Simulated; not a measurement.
**The antisite S_Zn in ZnS (F-43m) at charge +2**

Aim: the structure, spin and electronic states of S_Zn in ZnS (F-43m) with charge +2. The model is a cell of 54 host atoms with 1 Zn taken out and 1 S put in.

Method: plane-wave PAW DFT, r2SCAN; relaxation and single points of a defect supercell at fixed charge in a uniform background.

## (1) Set-up

The cell holds 54 atoms: 26 Zn and 28 S. Cell: a = 11.435 Å, b = 11.435 Å, c = 11.435 Å, α = 60.0°, β = 60.0°, γ = 60.0°. It derives from ZnS (space group F-43m). Nearest the centre at fractional (0.667, 0.333, 0.667): S47 at 0.00 Å, S22 at 2.33 Å, S40 at 2.33 Å, S24 at 2.33 Å, S28 at 2.33 Å, Zn43 at 3.81 Å, Zn35 at 3.81 Å, Zn11 at 3.81 Å. The cell carries charge +2.

Known beforehand: the electronic dielectric constant, 6.09, and the static one, 9.21, computed on the host (DFPT, PBEsol, on the r2SCAN cell), and a cell off the functional's own equilibrium shifts the ionic part.

The cell's shortest repeat is 11.4 Å.

## (2) Relaxation, r2SCAN

Each atom starts 0.05 Å or so off its site in a random direction: a symmetric start keeps its symmetry, and would miss off-centre moves and Jahn–Teller distortions. Forces are taken at one point at (¼, ¼, ¼). The cell holds 2 electrons fewer than the neutral one, with a uniform background that keeps it neutral on the whole.

qp2.relax/input.yaml

```yaml
crystal:
  lattice:
    - [0.0, 8.08548368, 8.08548368]
    - [8.08548368, 0.0, 8.08548368]
    - [8.08548368, 8.08548368, 0.0]
  atoms:
    - { symbol: Zn, position: [0.0, 0.0, 0.0] }
    - { symbol: S, position: [0.25, 0.25, 0.25] }
    - { symbol: Zn, position: [0.0, 0.0, 0.33333333] }
    - { symbol: S, position: [0.25, 0.25, 0.58333333] }
    - { symbol: Zn, position: [0.0, 0.0, 0.66666667] }
    - { symbol: S, position: [0.25, 0.25, 0.91666667] }
    - { symbol: Zn, position: [0.0, 0.33333333, 0.0] }
    - { symbol: S, position: [0.25, 0.58333333, 0.25] }
    - { symbol: Zn, position: [0.0, 0.33333333, 0.33333333] }
    - { symbol: S, position: [0.25, 0.58333333, 0.58333333] }
    - { symbol: Zn, position: [0.0, 0.33333333, 0.66666667] }
    - { symbol: S, position: [0.25, 0.58333333, 0.91666667] }
    - { symbol: Zn, position: [0.0, 0.66666667, 0.0] }
    - { symbol: S, position: [0.25, 0.91666667, 0.25] }
    - { symbol: Zn, position: [0.0, 0.66666667, 0.33333333] }
    - { symbol: S, position: [0.25, 0.91666667, 0.58333333] }
    - { symbol: Zn, position: [0.0, 0.66666667, 0.66666667] }
    - { symbol: S, position: [0.25, 0.91666667, 0.91666667] }
    - { symbol: Zn, position: [0.33333333, 0.0, 0.0] }
    - { symbol: S, position: [0.58333333, 0.25, 0.25] }
    - { symbol: Zn, position: [0.33333333, 0.0, 0.33333333] }
    - { symbol: S, position: [0.58333333, 0.25, 0.58333333] }
    - { symbol: Zn, position: [0.33333333, 0.0, 0.66666667] }
    - { symbol: S, position: [0.58333333, 0.25, 0.91666667] }
    - { symbol: Zn, position: [0.33333333, 0.33333333, 0.0] }
    - { symbol: S, position: [0.58333333, 0.58333333, 0.25] }
    - { symbol: Zn, position: [0.33333333, 0.33333333, 0.33333333] }
    - { symbol: S, position: [0.58333333, 0.58333333, 0.58333333] }
    - { symbol: Zn, position: [0.33333333, 0.33333333, 0.66666667] }
    - { symbol: S, position: [0.58333333, 0.58333333, 0.91666667] }
    - { symbol: Zn, position: [0.33333333, 0.66666667, 0.0] }
    - { symbol: S, position: [0.58333333, 0.91666667, 0.25] }
    - { symbol: Zn, position: [0.33333333, 0.66666667, 0.33333333] }
    - { symbol: S, position: [0.58333333, 0.91666667, 0.58333333] }
    - { symbol: Zn, position: [0.33333333, 0.66666667, 0.66666667] }
    - { symbol: S, position: [0.58333333, 0.91666667, 0.91666667] }
    - { symbol: Zn, position: [0.66666667, 0.0, 0.0] }
    - { symbol: S, position: [0.91666667, 0.25, 0.25] }
    - { symbol: Zn, position: [0.66666667, 0.0, 0.33333333] }
    - { symbol: S, position: [0.91666667, 0.25, 0.58333333] }
    - { symbol: Zn, position: [0.66666667, 0.0, 0.66666667] }
    - { symbol: S, position: [0.91666667, 0.25, 0.91666667] }
    - { symbol: Zn, position: [0.66666667, 0.33333333, 0.0] }
    - { symbol: S, position: [0.91666667, 0.58333333, 0.25] }
    - { symbol: Zn, position: [0.66666667, 0.33333333, 0.33333333] }
    - { symbol: S, position: [0.91666667, 0.58333333, 0.58333333] }
    - { symbol: S, position: [0.66666667, 0.33333333, 0.66666667] }
    - { symbol: S, position: [0.91666667, 0.58333333, 0.91666667] }
    - { symbol: Zn, position: [0.66666667, 0.66666667, 0.0] }
    - { symbol: S, position: [0.91666667, 0.91666667, 0.25] }
    - { symbol: Zn, position: [0.66666667, 0.66666667, 0.33333333] }
    - { symbol: S, position: [0.91666667, 0.91666667, 0.58333333] }
    - { symbol: Zn, position: [0.66666667, 0.66666667, 0.66666667] }
    - { symbol: S, position: [0.91666667, 0.91666667, 0.91666667] }
  host:
    repeats: [3, 3, 3]
    atoms:
      - { symbol: Zn, position: [0.0, 0.0, 0.0] }
      - { symbol: S, position: [0.75, 0.75, 0.75] }
total_charge: 2
basis:
  ecutwfc: 500
  xc_grid: 2
hamiltonian:
  xc: r2scan
  pseudopotentials: { kind: paw, paw: { folder: soft_1 } }
kpoints:
  mp_grid: { grid: [1, 1, 1], shift: [0.25, 0.25, 0.25] }
scf:
  occupations: { method: fixed }
  max_iter: 100
output:
  forces: true
  charged_corrections:
    epsilon: 6.09
    static_epsilon: 9.21
    defect_position: [0.666667, 0.333333, 0.666667]
relax:
  f_tol: 0.02
  max_steps: 80
  random_displacement: { amplitude: 0.05, seed: 6402 }
checkpoint:
  write: "../qp2.relax.run"
  compress: false
  write_wavefunctions: true
  write_every: 100000
```

Run with:

```bash
$ dft run input.yaml --threads 4 --pin off --max-ram 15073MiB --backend cpu --events-out ev --progress --plain --runs-dir out
```

Numbers of over 12 decimals in the logs are rounded to 6 here.

Log:

```text
[... repeated set-up lines and file paths are left out, and long positions are rounded to six places ...]
Engine: dft, aarch64-unknown-linux-gnu
Pseudopotentials: kind: paw
Pseudopotential: Zn, paw, valence charge 12, recommended cutoff 500 eV (meta_gga), soft_1/Zn.paw
Pseudopotential: S, paw, valence charge 6, recommended cutoff 500 eV (meta_gga), soft_1/S.paw
Functional definition: r2SCAN
  parameter k0 = 0.174
  parameter k1 = 0.065
  parameter a1 = 4.9479
  exchange = r2scan_x(k0 = k0, k1 = k1, a1 = a1)
  correlation = r2scan_c
Crystal: 54 atoms, lattice volume = 1057.178 Å³
Basis set: ecut = 500 eV, 26813 PW (Γ), exchange–correlation on 180×180×180 points (8 copies of the dense FFT grid, shifted against one another)
Bands: 293, of which v1, the nominal top of the filled ones, is band 239 counted from 1 (238 counted from 0)
Symmetry: 1 space group operations
k-points: 1
Non-local potential: Zn, projectors of the file, l = 0: 2, l = 1: 2, l = 2: 3, l = 3: 1
Non-local potential: S, projectors of the file, l = 0: 2, l = 1: 2, l = 2: 1
PAW form: soft (Blöchl's): semilocal exchange-correlation on the pseudo side does not see the compensation charge
PAW frozen core: Zn, regenerated for the run's functional (the file was generated under x = pbe(κ = 0.804, μ = 0.219515), c = pbe(β = 0.066725))
PAW frozen core: S, regenerated for the run's functional (the file was generated under x = pbe(κ = 0.804, μ = 0.219515), c = pbe(β = 0.066725))
PAW one-centre angular grid: Zn, 590 points (default); XC on 160 Gauss nodes
PAW one-centre angular grid: S, 302 points (default); XC on 160 Gauss nodes
Initial density: superposition of atomic densities (chi_scale 0.1, normalization cell, long waves kept (reshape's long-wave potential 0.30 eV rms))
Initial wavefunctions: pseudopotential atomic-orbital guess
Functional: x = r2scan, c = r2scan; τ floored in thin density (d = 2e-4 eV/Å³)
SCF iter   1: F=—  HF=-111900.689446 eV  |F-HF|=—  |Δ(HF+E_count)|=         —  Δρ=7.43e-2  dr2=5.99e1  dr2_τ=6.67e-1  ethr=3.10e-3  ⟨swp⟩=5.0  Hψ=1071  notcnv=0  defer=49
preconditioner: auto → Resta (q_TF=auto, 2.390 Å⁻¹)  ε∞=5.2  [insulator: Δε(μ)=1.746 eV  Ē_g=12.214 eV  n_scr=258 (ndim 8)  ℏωp=25.0 eV  f_vac=0.000  ε∞_Penn≈5.2]
SCF iter   2: F=—  HF=-111888.708174 eV  |F-HF|=—  |Δ(HF+E_count)|=    1.20e1  Δρ=1.99e-2  dr2=7.56e0  dr2_τ=1.57e-1  ethr=3.10e-3  ⟨swp⟩=5.0  Hψ=569  notcnv=0  defer=52
SCF iter   3: F=—  HF=-111887.633774 eV  |F-HF|=—  |Δ(HF+E_count)|=    1.07e0  Δρ=1.47e-2  dr2=2.19e0  dr2_τ=2.94e-2  ethr=1.58e-3  ⟨swp⟩=3.0  Hψ=535  notcnv=0  defer=52
SCF iter   4: F=—  HF=-111887.399854 eV  |F-HF|=—  |Δ(HF+E_count)|=   2.34e-1  Δρ=6.13e-3  dr2=3.44e-1  dr2_τ=5.90e-3  ethr=4.57e-4  ⟨swp⟩=2.0  Hψ=456  notcnv=0  defer=52
SCF iter   5: F=—  HF=-111887.455438 eV  |F-HF|=—  |Δ(HF+E_count)|=   5.56e-2  Δρ=1.59e-3  dr2=4.06e-2  dr2_τ=1.91e-3  ethr=7.19e-5  ⟨swp⟩=3.0  Hψ=561  notcnv=0  defer=52
SCF iter   6: F=—  HF=-111887.455838 eV  |F-HF|=—  |Δ(HF+E_count)|=   4.01e-4  Δρ=6.57e-4  dr2=3.64e-3  dr2_τ=1.70e-4  ethr=8.49e-6  ⟨swp⟩=3.0  Hψ=486  notcnv=0  defer=52
SCF iter   7: F=—  HF=-111887.457100 eV  |F-HF|=—  |Δ(HF+E_count)|=   1.26e-3  Δρ=4.84e-4  dr2=1.61e-3  dr2_τ=2.00e-5  ethr=7.62e-7  ⟨swp⟩=2.0  Hψ=482  notcnv=0  defer=52
SCF iter   8: F=—  HF=-111887.456951 eV  |F-HF|=—  |Δ(HF+E_count)|=   1.49e-4  Δρ=1.76e-4  dr2=3.09e-4  dr2_τ=1.05e-5  ethr=3.38e-7  ⟨swp⟩=2.0  Hψ=456  notcnv=0  defer=52
SCF iter   9: F=—  HF=-111887.456974 eV  |F-HF|=—  |Δ(HF+E_count)|=   2.38e-5  Δρ=4.60e-5  dr2=4.17e-5  dr2_τ=1.89e-6  ethr=6.47e-8  ⟨swp⟩=2.0  Hψ=481  notcnv=0  defer=52
SCF iter  10: F=-111887.456977 eV  HF=-111887.456977 eV  |F-HF|=5.25e-7  |Δ(HF+E_count)|=   2.78e-6  Δρ=2.42e-5  dr2=5.15e-6  dr2_τ=2.00e-7  ethr=2.09e-9  ⟨swp⟩=5.0  Hψ=1211  notcnv=0
SCF 1 converged in 10 iterations: F = -111887.456977 eV  dr2 = 5.15e-6
  greatest PAW one-centre occupation: 0.984 electrons in one spin orbital (limit 2), on the Zn atom at site 50 (counted from 0), in its partial waves of l = 2
relax step   1: F+E_penalty+E_count = -111887.45697659 eV  Δ(F+E_penalty+E_count) = +0.000e0 eV  max|allowed force component| = 8.758e-1 eV/Å  Δτ_max = 0.0000 Å  (10 SCF iters, dr2 threshold 1.00e-5 eV, accepted)
[... the SCF cycles and remarks between the steps are left out from here to the last step ...]
relax step   2: F+E_penalty+E_count = -111888.19439302 eV  Δ(F+E_penalty+E_count) = -7.374e-1 eV  max|allowed force component| = 4.783e-1 eV/Å  Δτ_max = 0.0705 Å  (6 SCF iters, dr2 threshold 4.79e-5 eV, accepted)
relax step   3: F+E_penalty+E_count = -111888.55999413 eV  Δ(F+E_penalty+E_count) = -3.656e-1 eV  max|allowed force component| = 2.148e-1 eV/Å  Δτ_max = 0.2000 Å  (7 SCF iters, dr2 threshold 1.43e-5 eV, accepted)
relax step   4: F+E_penalty+E_count = -111888.61627130 eV  Δ(F+E_penalty+E_count) = -5.628e-2 eV  max|allowed force component| = 2.155e-1 eV/Å  Δτ_max = 0.1286 Å  (7 SCF iters, dr2 threshold 9.31e-6 eV, accepted)
relax step   5: F+E_penalty+E_count = -111888.62026280 eV  Δ(F+E_penalty+E_count) = -3.992e-3 eV  max|allowed force component| = 2.788e-1 eV/Å  Δτ_max = 0.1522 Å  (7 SCF iters, dr2 threshold 9.36e-6 eV, accepted)
relax step   6: F+E_penalty+E_count = -111888.64320665 eV  Δ(F+E_penalty+E_count) = -2.294e-2 eV  max|allowed force component| = 1.884e-1 eV/Å  Δτ_max = 0.0925 Å  (5 SCF iters, dr2 threshold 7.77e-5 eV, accepted)
relax step   7: F+E_penalty+E_count = -111888.64856752 eV  Δ(F+E_penalty+E_count) = -5.361e-3 eV  max|allowed force component| = 1.093e-1 eV/Å  Δτ_max = 0.0322 Å  (5 SCF iters, dr2 threshold 1.62e-5 eV, accepted)
relax step   8: F+E_penalty+E_count = -111888.65162215 eV  Δ(F+E_penalty+E_count) = -3.055e-3 eV  max|allowed force component| = 2.138e-2 eV/Å  Δτ_max = 0.0172 Å  (6 SCF iters, dr2 threshold 4.02e-6 eV, accepted)
SCF iter   1: F=—  HF=-111888.648470 eV  |F-HF|=—  |Δ(HF+E_count)|=         —  Δρ=4.35e-4  dr2=1.38e-3  dr2_τ=3.33e-3  ethr=2.99e-6  ⟨swp⟩=5.0  Hψ=751  notcnv=0  defer=52
SCF iter   2: F=—  HF=-111888.651566 eV  |F-HF|=—  |Δ(HF+E_count)|=   3.10e-3  Δρ=2.13e-4  dr2=1.96e-4  dr2_τ=6.31e-6  ethr=2.88e-7  ⟨swp⟩=3.0  Hψ=560  notcnv=0  defer=52
SCF iter   3: F=—  HF=-111888.651586 eV  |F-HF|=—  |Δ(HF+E_count)|=   2.03e-5  Δρ=6.71e-5  dr2=2.31e-5  dr2_τ=8.02e-7  ethr=4.11e-8  ⟨swp⟩=2.0  Hψ=449  notcnv=0  defer=51
SCF iter   4: F=—  HF=-111888.652236 eV  |F-HF|=—  |Δ(HF+E_count)|=   6.49e-4  Δρ=3.17e-5  dr2=6.27e-6  dr2_τ=1.01e-7  ethr=4.83e-9  ⟨swp⟩=2.0  Hψ=482  notcnv=0  defer=50
SCF iter   5: F=—  HF=-111888.652233 eV  |F-HF|=—  |Δ(HF+E_count)|=   2.12e-6  Δρ=7.44e-6  dr2=1.07e-6  dr2_τ=1.69e-8  ethr=1.31e-9  ⟨swp⟩=2.0  Hψ=454  notcnv=0  defer=50
SCF iter   6: F=—  HF=-111888.652233 eV  |F-HF|=—  |Δ(HF+E_count)|=   7.13e-8  Δρ=2.41e-6  dr2=1.25e-7  dr2_τ=3.71e-9  ethr=2.24e-10  ⟨swp⟩=2.0  Hψ=480  notcnv=0  defer=50
SCF iter   7: F=-111888.652233 eV  HF=-111888.652233 eV  |F-HF|=2.43e-9  |Δ(HF+E_count)|=   1.32e-8  Δρ=8.78e-7  dr2=8.60e-9  dr2_τ=3.14e-10  ethr=2.09e-11  ⟨swp⟩=4.0  Hψ=1013  notcnv=0
SCF 9 converged in 7 iterations: F = -111888.652233 eV  dr2 = 8.60e-9
relax step   9: F+E_penalty+E_count = -111888.65223348 eV  Δ(F+E_penalty+E_count) = -6.113e-4 eV  max|allowed force component| = 1.011e-2 eV/Å  Δτ_max = 0.0120 Å  (7 SCF iters, accepted)
NSCF: frozen V_eff on 1 k-points
the band table was solved once a step of the walk had ended and its energy, with any forces and stress, was formed, with the checks that follow a solve (1292 applications of the Hamiltonian). They found nothing against the state; [...]
iter 1 solved again at ethr=1.79e-12 eV; its pass at ethr=3.10e-3 eV (dr2=8.56e-9 eV) is discarded
SCF iter   1: F=—  HF=-111888.652233 eV  |F-HF|=—  |Δ(HF+E_count)|=         —  Δρ=8.79e-7  dr2=8.61e-9  dr2_τ=3.14e-10  ethr=1.79e-12  ⟨swp⟩=2.0  Hψ=1049  notcnv=0
SCF iter   2: F=-111888.652233 eV  HF=-111888.652233 eV  |F-HF|=3.35e-10  |Δ(HF+E_count)|=  2.18e-10  Δρ=3.95e-7  dr2=2.46e-9  dr2_τ=3.73e-11  ethr=1.79e-12  ⟨swp⟩=3.0  Hψ=748  notcnv=0
SCF 10 converged in 2 iterations: F = -111888.652233 eV  dr2 = 2.46e-9
NSCF: frozen V_eff on 1 k-points
the band table was solved once a step of the walk had ended and its energy, with any forces and stress, was formed, with the checks that follow a solve (904 applications of the Hamiltonian). They found nothing against the state; [...]
SCF converged after 2 iterations
Free energy (F): -111888.652233 eV
Harris-Foulkes:  -111888.652233 eV  (|F-HF|=3.35e-10)
Internal energy: -111888.652233 eV  (E = F + TS)
E sigma→0 (E₀):  -111888.652233 eV
Fermi energy:    5.531661 eV
--- Per-component energies (eV) ---
  E_band       = -53.920143
  E_kinetic    = 6738.231488
  E_local      = -59861.469130  (includes V_loc(G=0)·N_el)
  E_nonlocal   = 22440.306351
  E_hartree    = 22933.094964
  E_xc         = -4150.379680
  E_vxc        = -3802.914036  (∫ρ·V_xc dr)
  E_paw        = -67096.343946  (= ΣΔE_a)
  E_vpaw       = -11619.174983  (= ΣTr[D̂ρ^β])
  E_aug_tail   = 0.001848  (compensation charges beyond the density's cutoff)
  E_vtau       = 184.907780  (kinetic-family band-sum trace: ∫τ·v_τ [+ j·A + Jᵃ·Aᵃ] dr)
  E_ewald      = -32884.272622
  E_core_change = -7.821507  (= ΣΔE_core)
  E_smearing   = -0.000000  (= −TS)
  E_closure    = 0.000000  (closes the sum)
  E_deformation_potential = 23.824590  (in the stress; not in F)
  Σ components = -111888.652233   (vs F -111888.652233, Δ=0.00e0)
--- Forces (eV/Å), atoms counted from 1 ---
  atom   1  Zn     0.00095244     0.00286404     0.00252143
  atom   2  S     -0.00075623    -0.00129149    -0.00084251
  [... 8 atoms left out ...]
  atom  11  Zn    -0.00267676     0.00192652     0.00057890
  [... 10 atoms left out ...]
  atom  22  S      0.00751365     0.01010620     0.00386679
  [... 1 atom left out ...]
  atom  24  S      0.00067001    -0.00006199     0.00458925
  atom  25  Zn    -0.00310073     0.00159772    -0.00133199
  [... 2 atoms left out ...]
  atom  28  S     -0.00440626     0.00769914    -0.00338463
  [... 6 atoms left out ...]
  atom  35  Zn     0.00200038    -0.00069093    -0.00728245
  [... 4 atoms left out ...]
  atom  40  S      0.00380647    -0.00218839     0.00088489
  [... 2 atoms left out ...]
  atom  43  Zn    -0.00496063    -0.00492147    -0.00498395
  [... 3 atoms left out ...]
  atom  47  S     -0.00482353    -0.00969895    -0.00435124
  [... 5 atoms left out ...]
  atom  53  Zn     0.00306815     0.00428804     0.00312942
  [... 1 atom left out ...]
  max |Σ_I F_I| component: 4.82e-4 eV/Å
--- Charged-cell corrections in eV (Makov–Payne, q = +2.000 e, ε = 9.210) ---
  F (periodic)     = -111888.652233  (uncorrected; the corrections below are reported, never added to it)
  E_corr1          = +0.886569  (monopole, q²α_M/2εL)
  F Makov-Payne    = -111887.765665  (F + E_corr1; no measured alignment; for a localised charge, not one spread in a band: unchecked)
  no potential alignment in this run, which stands beside a crystal: run the host's input off dft write-host-input, and read the two finished runs by dft place-levels (neither reads a slab, a wire or a sheet, whose cell leaves a vacuum)
--- Band table (eV) ---
  k-point 0: bands = ["-11.3164", "-8.0478", "-7.8094", "-7.6643", [... 285 left out ...] "12.8004", "12.8030", "12.8040", "12.9438"]
--- Relaxed structure (9 steps of the walk, 9 accepted, 0 SCFs on fresh bases) ---
  F+E_penalty+E_count = -111888.65223348 eV   max|allowed force component| = 1.011e-2 eV/Å
  atoms:
    - { symbol: Zn, position: [0.000486, -0.001823, 2.6858629565855224e-5] }
    - { symbol: S, position: [0.253267, 0.249483, 0.251777] }
    [... 8 atoms left out ...]
    - { symbol: Zn, position: [0.002414, 0.334132, 0.667007] }
    [... 10 atoms left out ...]
    - { symbol: S, position: [0.596679, 0.262182, 0.597686] }
    [... 1 atom left out ...]
    - { symbol: S, position: [0.576525, 0.242212, 0.930667] }
    - { symbol: Zn, position: [0.323748, 0.337083, 0.004032] }
    [... 2 atoms left out ...]
    - { symbol: S, position: [0.574183, 0.602298, 0.574747] }
    [... 6 atoms left out ...]
    - { symbol: Zn, position: [0.324067, 0.672289, 0.669245] }
    [... 4 atoms left out ...]
    - { symbol: S, position: [0.933888, 0.240877, 0.575683] }
    [... 2 atoms left out ...]
    - { symbol: Zn, position: [0.668163, 0.334691, 0.001247] }
    [... 3 atoms left out ...]
    - { symbol: S, position: [0.668240, 0.333590, 0.669425] }
    [... 5 atoms left out ...]
    - { symbol: Zn, position: [0.667105, 0.669638, 0.666568] }
    [... 1 atom left out ...]
```

Elapsed: 3.6 min, on 4 threads of Arm Neoverse V2, shared host; peak memory 2.8 GiB; 14 min of CPU time.

The steps of the relaxation:

```
step  energy less that of the first step (eV)  largest force component (eV/Å)
   1                                   0.0000                          0.8758
   2                                  -0.7374                          0.4783
   3                                  -1.1030                          0.2148
   4                                  -1.1593                          0.2155
   5                                  -1.1633                          0.2788
   6                                  -1.1862                          0.1884
   7                                  -1.1916                          0.1093
   8                                  -1.1946                          0.0214
   9                                  -1.1953                          0.0101
```

The atoms that moved most (Å, from the sites as typed, ahead of the random displacement, the mean shift of all atoms taken out):

```
atom      dx      dy      dz  length
 S22   0.211   0.220   0.199   0.364
Zn45  -0.118  -0.119   0.198   0.259
Zn41  -0.119   0.198  -0.118   0.259
Zn29   0.198  -0.119  -0.117   0.259
 S28   0.081  -0.147   0.072   0.183
 S40  -0.139   0.073   0.058   0.167
 S24   0.047   0.054  -0.125   0.144
Zn37  -0.052   0.062  -0.057   0.099
```

The largest force component ends at 0.0101 eV/Å, within the tolerance of 0.02 eV/Å. The energy fell by 1.20 eV, counted from the randomly displaced start.

Neighbours of S47 at the end:

```
atom  distance (Å)
 S22         2.005
 S24         2.441
 S40         2.482
 S28         2.511
Zn43         3.800
Zn11         3.810
Zn53         3.820
Zn37         3.880
Zn25         3.883
 Zn5         3.892
 Zn9         3.902
Zn35         3.905
Zn51         3.909
```

Among the atoms that came to bonding distance: S22–S47 2.00 Å (from 2.33).

(Part 1 of 2 ends here.)

[Logs are printed without paths, hosts, clocks, repeated set-up lines and the standing remarks that a program may print on its own settings, such as how far it seeks lower states.]

[Hosts, paths, dates, database ids (printed as entryN), source tags and the programs' standing remarks are cut or masked in the printed files.]

[A defect's name tells the site on which it was built; relaxed atoms can leave that site.]

[For some hosts the program warned that the k-mesh of the response run may be too coarse for force constants and the static dielectric constant; such warnings are not shown here.]
